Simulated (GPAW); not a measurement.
## Se K-edge XANES of MgSe (F-43m)

How does the Se K edge of MgSe (F-43m) move when the bonds are compressed or stretched?

Main program and level: GPAW 26.7.0; X-ray absorption from dipole matrix elements to empty bands, plane-wave PAW LDA.

Most raw output is cut from this account.

**1. Starting point**

It takes space group F-43m (No. 216, cubic). The conventional cell has a = 5.938 Å, b = 5.938 Å, c = 5.938 Å, α = 90.00°, β = 90.00°, γ = 90.00°. Nearest to Se lie 4 Mg at 2.57 Å. Nearest to Mg lie 4 Se at 2.57 Å. Farther neighbours and most contacts between anions are not listed.

As a file:

```
Se Mg
1.0
     0.00000    2.96893    2.96893
     2.96893    0.00000    2.96893
     2.96893    2.96893    0.00000
Se Mg
1 1
Direct
  0.75000 0.75000 0.75000
  0.00000 0.00000 0.00000
```

**2. Ground state of the crystal**

The ground state comes first: it tells whether the system has a gap, which decides how the excited electron is treated.

Contents of scf.py:

```python
import numpy as np
from ase import Atoms
from ase.parallel import parprint, paropen
from gpaw import GPAW, PW, FermiDirac, Mixer, MixerDif, setup_paths
from gpaw.test import gen
setup_paths.insert(0, '.')
gen('Se', name='nch1s', xcname='LDA', corehole=(1, 0, 0), write_xml=True)
from gpaw.mpi import world
world.barrier()

atoms = Atoms('SeMg',
    cell=[[0, 2.96892769, 2.96892769],
     [2.96892769, 0, 2.96892769],
     [2.96892769, 2.96892769, 0]],
    scaled_positions=[[0.75, 0.75, 0.75],
     [0, 0, 0]],
    pbc=True)
atoms.calc = calc = GPAW(legacy_gpaw=True, mode=PW(430, force_complex_dtype=True), xc='LDA', setups={0: 'nch1s'},
    kpts={'size': (7, 7, 7), 'gamma': True}, occupations=FermiDirac(0.05),
    charge=0, mixer=Mixer(0.1, 5, 50), maxiter=150,
    convergence={'density': 0.0001, 'eigenstates': 1e-6}, txt='scf.txt')
energy = atoms.get_potential_energy() + calc.get_reference_energy()
ef = calc.get_fermi_level()
out = dict(energy=energy, fermi=ef, forces=atoms.get_forces().tolist())
parprint(f'all-electron energy {energy:.4f} eV, Fermi level {ef:.4f} eV')
ev = np.array([[calc.get_eigenvalues(k, s) for k in range(len(calc.get_ibz_k_points()))] for s in range(calc.get_number_of_spins())])
out['homo'], out['lumo'], out['counts'] = ev[ev < ef].max(), ev[ev > ef].min(), sorted(set((ev < ef).sum((0, 2)).tolist()))
out['filled'] = (ev[:, 0] < ef).sum(1).tolist()
import json
with paropen('out.json', 'w') as f:
    json.dump(out, f)
```

On the command line:

```
OMP_NUM_THREADS=1 mpirun -n 4 gpaw python scf.py
```

The job ended after 5 s (4 MPI ranks of Arm Neoverse V1, shared host; peak memory 0.16 GiB).

The mesh shows a gap of 2.41 eV, so the hole is first treated in a charged cell, without the excited electron.

**3. Supercell without a hole, the energy reference**

The photon energy needs a difference of total energies, so the cell and mesh of the coming hole run are first run without a hole.

scf.py, as its differences from that of step 2:

```diff
@@ -10,11 +10,17 @@
 
-atoms = Atoms('SeMg',
-    cell=[[0, 2.96892769, 2.96892769],
-     [2.96892769, 0, 2.96892769],
-     [2.96892769, 2.96892769, 0]],
+atoms = Atoms('Se4Mg4',
+    cell=[[0, 0, 5.93785539],
+     [5.93785539, 0, 0],
+     [0, 5.93785539, 0]],
     scaled_positions=[[0.75, 0.75, 0.75],
-     [0, 0, 0]],
+     [0.75, 0.25, 0.25],
+     [0.25, 0.25, 0.75],
+     [0.25, 0.75, 0.25],
+     [0, 0, 0],
+     [0, 0.5, 0.5],
+     [0.5, 0.5, 0],
+     [0.5, 0, 0.5]],
     pbc=True)
 atoms.calc = calc = GPAW(legacy_gpaw=True, mode=PW(430, force_complex_dtype=True), xc='LDA', setups={0: 'nch1s'},
-    kpts={'size': (7, 7, 7), 'gamma': True}, occupations=FermiDirac(0.05),
+    kpts={'size': (3, 3, 3), 'gamma': True}, occupations=FermiDirac(0.02),
     charge=0, mixer=Mixer(0.1, 5, 50), maxiter=150,
```

It took 9.7 s on 4 MPI ranks; peak memory 0.2 GiB.

Reference energy: -285811.556 eV with the cores included.

**4. Spectrum with FCH, Se atom 1**

The holes are 5.9 Å apart. In GPAW the data set carries the hole's charge, so charge=0 means a charged cell and charge=-1 a neutral one. The excited electron is left out and a uniform background balances the charge. After the field has converged, empty bands are computed with the density fixed and the dipole matrix elements are summed.

The absorber has 4 Mg at 2.57 Å (tetrahedral, site symmetry -43m).

Contents of xas.py:

```python
import numpy as np
from ase import Atoms
from ase.parallel import parprint, paropen
from gpaw import GPAW, PW, FermiDirac, Mixer, MixerDif, setup_paths
from gpaw.test import gen
setup_paths.insert(0, '.')
gen('Se', name='fch1s', xcname='LDA', corehole=(1, 0, 1), write_xml=True)
from gpaw.mpi import world
world.barrier()

atoms = Atoms('Se4Mg4',
    cell=[[0, 0, 5.93785539],
     [5.93785539, 0, 0],
     [0, 5.93785539, 0]],
    scaled_positions=[[0.75, 0.75, 0.75],
     [0.75, 0.25, 0.25],
     [0.25, 0.25, 0.75],
     [0.25, 0.75, 0.25],
     [0, 0, 0],
     [0, 0.5, 0.5],
     [0.5, 0.5, 0],
     [0.5, 0, 0.5]],
    pbc=True)
atoms.calc = calc = GPAW(legacy_gpaw=True, mode=PW(430, force_complex_dtype=True), xc='LDA', setups={0: 'fch1s'},
    kpts={'size': (3, 3, 3), 'gamma': True}, occupations=FermiDirac(0.02),
    charge=0, mixer=Mixer(0.1, 5, 50), maxiter=150,
    convergence={'density': 0.0001, 'eigenstates': 1e-6}, txt='scf.txt')
energy = atoms.get_potential_energy() + calc.get_reference_energy()
ef = calc.get_fermi_level()
out = dict(energy=energy, fermi=ef, forces=atoms.get_forces().tolist())
parprint(f'all-electron energy {energy:.4f} eV, Fermi level {ef:.4f} eV')
ev = np.array([[calc.get_eigenvalues(k, s) for k in range(len(calc.get_ibz_k_points()))] for s in range(calc.get_number_of_spins())])
out['homo'], out['lumo'], out['counts'] = ev[ev < ef].max(), ev[ev > ef].min(), sorted(set((ev < ef).sum((0, 2)).tolist()))
out['filled'] = (ev[:, 0] < ef).sum(1).tolist()

from ase.units import Ha
from gpaw.xas import dipole_matrix_elements
nb = int(calc.get_number_of_electrons() / 2) + 127
top, nb = nb, nb + 8 + nb // 12
nscf = calc.fixed_density(kpts={'size': (3, 3, 3), 'gamma': True}, nbands=nb,
    convergence={'bands': top, 'eigenstates': 5e-3}, maxiter=60, txt='nscf.txt')
cell = atoms.cell.array
ops = [cell.T @ U.T @ np.linalg.inv(cell.T) for U in nscf.wfs.kd.symmetry.op_scc]
filled = [32]  # bands filled in the ground state, by spin
E = np.arange(-6, 34, 0.1)
fwhm = np.interp(E, [4, 25], [2.33, 3.5])
Y, X, zero, highest = 0, 0, 1e9, 1e9
for spin in range(nscf.get_number_of_spins()):
    wfs = nscf.wfs
    mine = wfs.bd.get_slice()  # this rank's bands
    A = dipole_matrix_elements(wfs.setups[0])
    eps = np.zeros((wfs.kd.nibzkpts, nb))
    d = np.zeros((3, A.shape[1], wfs.kd.nibzkpts, nb), complex)
    for kpt in wfs.kpt_u:
        if kpt.s == spin and 0 in kpt.P_ani:
            eps[kpt.k, mine] = kpt.eps_n * Ha
            d[:, :, kpt.k, mine] = (kpt.weight * wfs.nspins / 2) ** 0.5 * np.inner(A, kpt.P_ani[0])
    world.sum(eps)
    world.sum(d)
    T = np.einsum('amkn,bmkn->abkn', d, d.conj()).real
    T = sum(np.einsum('ai,ijkn,bj->abkn', R, T, R) for R in ops) / len(ops)
    empty = np.ones_like(eps, bool) & (np.arange(nb) >= filled[spin])
    zero, highest = min(zero, eps[empty].min()), min(highest, eps[:, top - 1].min())
    lines = [(eps, T, empty)] if spin == 0 else lines + [(eps, T, empty)]
for eps, T, empty in lines:
    f = np.einsum('aakn->akn', T).reshape(3, -1)
    x = eps.ravel() - zero
    w = np.interp(x, E, fwhm) / 2.35482
    g = np.exp(-0.5 * ((E[:, None] - x) / w) ** 2) / (w * (2 * np.pi) ** 0.5)
    Y = Y + (f * empty.ravel()) @ g.T
    X = X + (f * ~empty.ravel()) @ g.T
out.update(E=E.round(2).tolist(), xas=Y.tolist(), xes=X.tolist(), zero=zero, valid=highest - zero, nk=len(eps), nb=nb)
for i in range(0, len(E), 10):
    parprint(f'{E[i]:7.2f}', *(f'{v:10.3e}' for v in Y[:, i]))
import json
with paropen('out.json', 'w') as f:
    json.dump(out, f)
```

On the command line:

```
OMP_NUM_THREADS=1 mpirun -n 4 gpaw python xas.py
```

It took 32 s on 4 MPI ranks; peak memory 0.25 GiB.

The Se K spectrum, Se atom 1, full core hole (charged cell) (energy from the lowest empty level; intensity scaled to a mean of 1 over the first 20 eV):

| E (eV) | intensity |
| --- | --- |
| -2.0 | 0.00 |
| -1.5 | 0.00 |
| -1.0 | 0.01 |
| -0.5 | 0.02 |
| 0.0 | 0.06 |
| 0.5 | 0.15 |
| 1.0 | 0.27 |
| 1.5 | 0.45 |
| 2.0 | 0.66 |
| 2.5 | 0.88 |
| 3.0 | 1.08 |
| 3.5 | 1.26 |
| 4.0 | 1.39 |
| 4.5 | 1.50 |
| 5.0 | 1.60 |
| 5.5 | 1.65 |
| 6.0 | 1.60 |
| 6.5 | 1.42 |
| 7.0 | 1.18 |
| 7.5 | 0.98 |
| 8.0 | 0.84 |
| 8.5 | 0.77 |
| 9.0 | 0.73 |
| 9.5 | 0.72 |
| 10.0 | 0.73 |
| 10.5 | 0.76 |
| 11.0 | 0.79 |
| 11.5 | 0.85 |
| 12.0 | 0.92 |
| 12.5 | 1.01 |
| 13.0 | 1.09 |
| 13.5 | 1.14 |
| 14.0 | 1.16 |
| 14.5 | 1.13 |
| 15.0 | 1.08 |
| 15.5 | 1.02 |
| 16.0 | 1.00 |
| 16.5 | 1.03 |
| 17.0 | 1.09 |
| 17.5 | 1.13 |
| 18.0 | 1.15 |
| 18.5 | 1.10 |
| 19.0 | 1.03 |
| 19.5 | 0.95 |
| 20.0 | 0.89 |
| 20.5 | 0.88 |
| 21.0 | 0.92 |
| 21.5 | 0.99 |
| 22.0 | 1.05 |
| 22.5 | 1.09 |
| 23.0 | 1.08 |
| 23.5 | 1.02 |
| 24.0 | 0.94 |
| 24.5 | 0.86 |
| 25.0 | 0.78 |
| 25.5 | 0.72 |
| 26.0 | 0.67 |
| 26.5 | 0.65 |
| 27.0 | 0.63 |
| 27.5 | 0.63 |
| 28.0 | 0.64 |
| 28.5 | 0.65 |
| 29.0 | 0.66 |
| 29.5 | 0.67 |
| 30.0 | 0.67 |
| 30.5 | 0.67 |
| 31.0 | 0.68 |
| 31.5 | 0.68 |
| 32.0 | 0.70 |

Main maxima below 30 eV (height): 5.6 eV (1.65), 14.0 eV (1.16), 17.8 eV (1.15) and 22.6 eV (1.09). A K edge sees empty p states on the absorber.

The energy difference (zero at 12671 eV) isn't read as a photon energy: for so heavy an absorber the terms left out (the hole's spin, the functional's error) amount to tens of eV or more.

**5. Supercell without a hole, the energy reference**

The cell changes for the next run, so it gets a reference energy of its own.

The cell differs from the one that the last finished run ended in (a 5.938 → 5.754 Å, b 5.938 → 5.754 Å, c 5.938 → 5.754 Å).

scf.py, as its differences from that of step 3:

```diff
@@ -11,5 +11,5 @@
 atoms = Atoms('Se4Mg4',
-    cell=[[0, 0, 5.93785539],
-     [5.93785539, 0, 0],
-     [0, 5.93785539, 0]],
+    cell=[[0, 0, 5.75409128],
+     [5.75409128, 0, 0],
+     [0, 5.75409128, 0]],
     scaled_positions=[[0.75, 0.75, 0.75],
```

On the command line:

```
OMP_NUM_THREADS=1 mpirun -n 4 gpaw python scf.py
```

Run time: 9 s. Hardware: 4 MPI ranks; peak memory 0.19 GiB; 36 s of CPU time.

Reference energy: -285811.462 eV with the cores included.

**6. Spectrum with FCH, Se atom 1**

Shorter bonds are expected to push antibonding states and scattering resonances up, and longer ones down; the cell is scaled to test that.

Changed against the first core-hole run: volume scale from 1 to 0.91.

xas.py, as its differences from that of step 4:

```diff
@@ -11,5 +11,5 @@
 atoms = Atoms('Se4Mg4',
-    cell=[[0, 0, 5.93785539],
-     [5.93785539, 0, 0],
-     [0, 5.93785539, 0]],
+    cell=[[0, 0, 5.75409128],
+     [5.75409128, 0, 0],
+     [0, 5.75409128, 0]],
     scaled_positions=[[0.75, 0.75, 0.75],
@@ -37,5 +37,5 @@
 from gpaw.xas import dipole_matrix_elements
-nb = int(calc.get_number_of_electrons() / 2) + 127
+nb = int(calc.get_number_of_electrons() / 2) + 116
 top, nb = nb, nb + 8 + nb // 12
-nscf = calc.fixed_density(kpts={'size': (3, 3, 3), 'gamma': True}, nbands=nb,
+nscf = calc.fixed_density(kpts={'size': (4, 4, 4), 'gamma': True}, nbands=nb,
     convergence={'bands': top, 'eigenstates': 5e-3}, maxiter=60, txt='nscf.txt')
```

On the command line:

```
OMP_NUM_THREADS=1 mpirun -n 4 gpaw python xas.py
```

Elapsed: 48 s, on 4 MPI ranks; peak memory 0.29 GiB.

| E (eV) | first run | this run |
| --- | --- | --- |
| -2.0 | 0.00 | 0.00 |
| -1.0 | 0.01 | 0.01 |
| 0.0 | 0.06 | 0.07 |
| 1.0 | 0.27 | 0.28 |
| 2.0 | 0.66 | 0.64 |
| 3.0 | 1.08 | 0.99 |
| 4.0 | 1.39 | 1.30 |
| 5.0 | 1.60 | 1.58 |
| 6.0 | 1.60 | 1.62 |
| 7.0 | 1.18 | 1.31 |
| 8.0 | 0.84 | 0.96 |
| 9.0 | 0.73 | 0.76 |
| 10.0 | 0.73 | 0.69 |
| 11.0 | 0.79 | 0.75 |
| 12.0 | 0.92 | 0.94 |
| 13.0 | 1.09 | 1.08 |
| 14.0 | 1.16 | 1.06 |
| 15.0 | 1.08 | 1.04 |
| 16.0 | 1.00 | 1.08 |
| 17.0 | 1.09 | 1.09 |
| 18.0 | 1.15 | 1.07 |
| 19.0 | 1.03 | 1.09 |
| 20.0 | 0.89 | 1.09 |
| 21.0 | 0.92 | 0.99 |
| 22.0 | 1.05 | 0.91 |
| 23.0 | 1.08 | 0.96 |
| 24.0 | 0.94 | 1.07 |
| 25.0 | 0.78 | 1.07 |
| 26.0 | 0.67 | 0.94 |
| 27.0 | 0.63 | 0.78 |
| 28.0 | 0.64 | 0.68 |
| 29.0 | 0.66 | 0.63 |
| 30.0 | 0.67 | 0.60 |

This run also has another mesh (4×4×4 against 3×3×3), so the 11 % r.m.s. difference can't be laid on the changed setting alone. The highest intensity below 24 eV stays at 5.6 eV.

The photon energy of the zero moves by +0.35 eV.

**7. Reference energy of the supercell**

The cell differs from the one that the last finished run ended in (a 5.754 → 5.817 Å, b 5.754 → 5.817 Å, c 5.754 → 5.817 Å).

scf.py, as its differences from that of step 5:

```diff
@@ -11,5 +11,5 @@
 atoms = Atoms('Se4Mg4',
-    cell=[[0, 0, 5.75409128],
-     [5.75409128, 0, 0],
-     [0, 5.75409128, 0]],
+    cell=[[0, 0, 5.81664065],
+     [5.81664065, 0, 0],
+     [0, 5.81664065, 0]],
     scaled_positions=[[0.75, 0.75, 0.75],
```

On the command line:

```
OMP_NUM_THREADS=1 mpirun -n 4 gpaw python scf.py
```

Run time: 9.5 s. Hardware: 4 MPI ranks; peak memory 0.19 GiB; 38 s of CPU time.

Reference energy: -285811.563 eV with the cores included.

**8. Spectrum with FCH, Se atom 1**

Changed against the first core-hole run: volume scale from 1 to 0.94.

xas.py, as its differences from that of step 6:

```diff
@@ -11,5 +11,5 @@
 atoms = Atoms('Se4Mg4',
-    cell=[[0, 0, 5.75409128],
-     [5.75409128, 0, 0],
-     [0, 5.75409128, 0]],
+    cell=[[0, 0, 5.81664065],
+     [5.81664065, 0, 0],
+     [0, 5.81664065, 0]],
     scaled_positions=[[0.75, 0.75, 0.75],
@@ -37,3 +37,3 @@
 from gpaw.xas import dipole_matrix_elements
-nb = int(calc.get_number_of_electrons() / 2) + 116
+nb = int(calc.get_number_of_electrons() / 2) + 120
 top, nb = nb, nb + 8 + nb // 12
```

On the command line:

```
OMP_NUM_THREADS=1 mpirun -n 4 gpaw python xas.py
```

Wall time 51 s (4 MPI ranks); peak memory 0.29 GiB; 3.4 min of CPU time.

| E (eV) | first run | this run |
| --- | --- | --- |
| -2.0 | 0.00 | 0.00 |
| -1.0 | 0.01 | 0.01 |
| 0.0 | 0.06 | 0.07 |
| 1.0 | 0.27 | 0.28 |
| 2.0 | 0.66 | 0.65 |
| 3.0 | 1.08 | 1.02 |
| 4.0 | 1.39 | 1.33 |
| 5.0 | 1.60 | 1.59 |
| 6.0 | 1.60 | 1.60 |
| 7.0 | 1.18 | 1.28 |
| 8.0 | 0.84 | 0.92 |
| 9.0 | 0.73 | 0.73 |
| 10.0 | 0.73 | 0.68 |
| 11.0 | 0.79 | 0.77 |
| 12.0 | 0.92 | 0.97 |
| 13.0 | 1.09 | 1.09 |
| 14.0 | 1.16 | 1.06 |
| 15.0 | 1.08 | 1.05 |
| 16.0 | 1.00 | 1.09 |
| 17.0 | 1.09 | 1.08 |
| 18.0 | 1.15 | 1.06 |
| 19.0 | 1.03 | 1.09 |
| 20.0 | 0.89 | 1.06 |
| 21.0 | 0.92 | 0.95 |
| 22.0 | 1.05 | 0.91 |
| 23.0 | 1.08 | 0.99 |
| 24.0 | 0.94 | 1.06 |
| 25.0 | 0.78 | 0.99 |
| 26.0 | 0.67 | 0.85 |
| 27.0 | 0.63 | 0.72 |
| 28.0 | 0.64 | 0.65 |
| 29.0 | 0.66 | 0.61 |
| 30.0 | 0.67 | 0.59 |
| 31.0 | 0.68 | 0.63 |

This run also has another mesh (4×4×4 against 3×3×3), so the 9 % r.m.s. difference can't be laid on the changed setting alone. The highest intensity below 24 eV stays at 5.6 eV.

The photon energy of the zero moves by +0.23 eV.

**9. Supercell without a hole, the energy reference**

The cell differs from the one that the last finished run ended in (a 5.817 → 6.054 Å, b 5.817 → 6.054 Å, c 5.817 → 6.054 Å).

scf.py, as its differences from that of step 7:

```diff
@@ -11,5 +11,5 @@
 atoms = Atoms('Se4Mg4',
-    cell=[[0, 0, 5.81664065],
-     [5.81664065, 0, 0],
-     [0, 5.81664065, 0]],
+    cell=[[0, 0, 6.05431349],
+     [6.05431349, 0, 0],
+     [0, 6.05431349, 0]],
     scaled_positions=[[0.75, 0.75, 0.75],
```

On the command line:

```
OMP_NUM_THREADS=1 mpirun -n 4 gpaw python scf.py
```

The job ended after 9.1 s (4 MPI ranks; peak memory 0.2 GiB; 36 s of CPU time).

Reference energy: -285811.340 eV with the cores included.

**10. Spectrum with FCH, Se atom 1**

Changed against the first core-hole run: volume scale from 1 to 1.06.

xas.py, as its differences from that of step 8:

```diff
@@ -11,5 +11,5 @@
 atoms = Atoms('Se4Mg4',
-    cell=[[0, 0, 5.81664065],
-     [5.81664065, 0, 0],
-     [0, 5.81664065, 0]],
+    cell=[[0, 0, 6.05431349],
+     [6.05431349, 0, 0],
+     [0, 6.05431349, 0]],
     scaled_positions=[[0.75, 0.75, 0.75],
@@ -37,5 +37,5 @@
 from gpaw.xas import dipole_matrix_elements
-nb = int(calc.get_number_of_electrons() / 2) + 120
+nb = int(calc.get_number_of_electrons() / 2) + 135
 top, nb = nb, nb + 8 + nb // 12
-nscf = calc.fixed_density(kpts={'size': (4, 4, 4), 'gamma': True}, nbands=nb,
+nscf = calc.fixed_density(kpts={'size': (3, 3, 3), 'gamma': True}, nbands=nb,
     convergence={'bands': top, 'eigenstates': 5e-3}, maxiter=60, txt='nscf.txt')
```

On the command line:

```
OMP_NUM_THREADS=1 mpirun -n 4 gpaw python xas.py
```

Run time: 33 s. Hardware: 4 MPI ranks; peak memory 0.26 GiB.

| E (eV) | first run | this run |
| --- | --- | --- |
| -2.0 | 0.00 | 0.00 |
| -1.0 | 0.01 | 0.01 |
| 0.0 | 0.06 | 0.06 |
| 1.0 | 0.27 | 0.27 |
| 2.0 | 0.66 | 0.68 |
| 3.0 | 1.08 | 1.14 |
| 4.0 | 1.39 | 1.44 |
| 5.0 | 1.60 | 1.60 |
| 6.0 | 1.60 | 1.55 |
| 7.0 | 1.18 | 1.14 |
| 8.0 | 0.84 | 0.81 |
| 9.0 | 0.73 | 0.71 |
| 10.0 | 0.73 | 0.73 |
| 11.0 | 0.79 | 0.84 |
| 12.0 | 0.92 | 0.99 |
| 13.0 | 1.09 | 1.13 |
| 14.0 | 1.16 | 1.14 |
| 15.0 | 1.08 | 1.04 |
| 16.0 | 1.00 | 1.04 |
| 17.0 | 1.09 | 1.14 |
| 18.0 | 1.15 | 1.10 |
| 19.0 | 1.03 | 0.94 |
| 20.0 | 0.89 | 0.89 |
| 21.0 | 0.92 | 0.99 |
| 22.0 | 1.05 | 1.06 |
| 23.0 | 1.08 | 0.96 |
| 24.0 | 0.94 | 0.80 |
| 25.0 | 0.78 | 0.69 |
| 26.0 | 0.67 | 0.64 |
| 27.0 | 0.63 | 0.64 |
| 28.0 | 0.64 | 0.66 |
| 29.0 | 0.66 | 0.68 |
| 30.0 | 0.67 | 0.69 |
| 31.0 | 0.68 | 0.72 |
| 32.0 | 0.70 | 0.75 |

The scaled spectrum changes by 5 % r.m.s. The highest intensity below 24 eV goes from 5.6 eV (1.65) to 5.4 eV (1.63).

The photon energy of the zero moves by -0.21 eV.

**11. The volumes side by side**

| volume | nearest distance (Å) | shift of the zero (eV) | maximum 1 (eV above own zero) | maximum 2 (eV above own zero) | maximum 3 (eV above own zero) |
| --- | --- | --- | --- | --- | --- |
| 0.91 | 2.492 | +0.35 | 5.6 | 19.6 | 24.4 |
| 0.94 | 2.519 | +0.23 | 5.6 | 19.2 | 24.0 |
| 1 | 2.571 | +0.00 | 5.6 | 17.8 | 22.6 |
| 1.06 | 2.622 | -0.21 | 5.4 | 17.4 | 22.0 |

The curves, each shifted by its zero's change so that they share one photon-energy axis, counted from the zero at V × 1:

| E (eV) | V × 0.91 | V × 0.94 | V × 1 | V × 1.06 |
| --- | --- | --- | --- | --- |
| -2.0 | 0.00 | 0.00 | 0.00 | 0.00 |
| -1.0 | 0.00 | 0.01 | 0.01 | 0.01 |
| 0.0 | 0.04 | 0.05 | 0.06 | 0.09 |
| 1.0 | 0.19 | 0.22 | 0.27 | 0.35 |
| 2.0 | 0.51 | 0.56 | 0.66 | 0.78 |
| 3.0 | 0.88 | 0.94 | 1.08 | 1.22 |
| 4.0 | 1.19 | 1.27 | 1.39 | 1.48 |
| 5.0 | 1.50 | 1.54 | 1.60 | 1.62 |
| 6.0 | 1.65 | 1.63 | 1.60 | 1.48 |
| 7.0 | 1.44 | 1.37 | 1.18 | 1.05 |
| 8.0 | 1.07 | 0.99 | 0.84 | 0.77 |
| 9.0 | 0.81 | 0.76 | 0.73 | 0.70 |
| 10.0 | 0.70 | 0.68 | 0.73 | 0.75 |
| 11.0 | 0.71 | 0.74 | 0.79 | 0.87 |
| 12.0 | 0.87 | 0.93 | 0.92 | 1.02 |
| 13.0 | 1.05 | 1.08 | 1.09 | 1.14 |
| 14.0 | 1.08 | 1.07 | 1.16 | 1.12 |
| 15.0 | 1.04 | 1.04 | 1.08 | 1.03 |
| 16.0 | 1.06 | 1.08 | 1.00 | 1.06 |
| 17.0 | 1.09 | 1.08 | 1.09 | 1.15 |
| 18.0 | 1.07 | 1.06 | 1.15 | 1.07 |
| 19.0 | 1.07 | 1.08 | 1.03 | 0.91 |
| 20.0 | 1.10 | 1.08 | 0.89 | 0.90 |
| 21.0 | 1.03 | 0.98 | 0.92 | 1.01 |
| 22.0 | 0.93 | 0.91 | 1.05 | 1.05 |
| 23.0 | 0.93 | 0.97 | 1.08 | 0.93 |
| 24.0 | 1.04 | 1.05 | 0.94 | 0.77 |
| 25.0 | 1.09 | 1.02 | 0.78 | 0.67 |
| 26.0 | 0.99 | 0.88 | 0.67 | 0.64 |
| 27.0 | 0.83 | 0.75 | 0.63 | 0.64 |
| 28.0 | 0.71 | 0.66 | 0.64 | 0.67 |
| 29.0 | 0.64 | 0.61 | 0.66 | 0.68 |
| 30.0 | 0.60 | 0.59 | 0.67 | 0.70 |

**12. Results**

- absorber and edge: Se K, atom 1 of the ground-state input (counted from 1)
- surroundings: 4 Mg at 2.57 Å (tetrahedral, site symmetry -43m)
- highest intensity below 24 eV: 5.6 eV above the zero, height 1.65

What this shows: From V × 0.91 to V × 1.06 the nearest distance grows by 0.130 Å and the zero moves by -0.56 eV. Above their own zero, the maxima move from 5.6 to 5.4 eV, from 19.6 to 17.4 eV and from 24.4 to 22.0 eV. The meshes differ between volumes, which adds to the changes. The Se K edge of atom 1, with 4 Mg at 2.57 Å (tetrahedral, site symmetry -43m), has its highest intensity of the first 24 eV at 5.6 eV above the zero, 1.7 times the mean level of the first 20 eV (Gaussian full width 2.33 eV up to 4 eV, rising linearly to 3.5 eV at 25 eV). The script folds with a Gaussian, whereas the core hole's own line is a Lorentzian, so the onset is too steep and the first peak too high. The holes are only 5.9 Å apart, so the shape is probably not converged with cell size; no larger cell was run here. The mesh is coarse (0.35 Å⁻¹ between points), so small maxima may be mesh ripples. Lifetime broadening is put in by hand, and intensities beyond about 20 eV depend on it and on the partial waves. The structure is a computed Materials Project entry and may be a hypothetical form.

[Logs are printed without paths, hosts, clocks, repeated set-up lines and the standing remarks that a program may print on its own settings, such as how far it seeks lower states.]

[Hosts, paths, dates, database ids (printed as entryN), source tags and the programs' standing remarks are cut or masked in the printed files.]

[Lists of maxima count a maximum above −3 eV only where it reaches 4 % of the highest in the window and stands out from its surroundings by 2 % of it (1.5 % where it reaches 55 %); shoulders and weaker maxima are passed over, and of the rest the first, up to two pre-edge ones and the few strongest are named.]
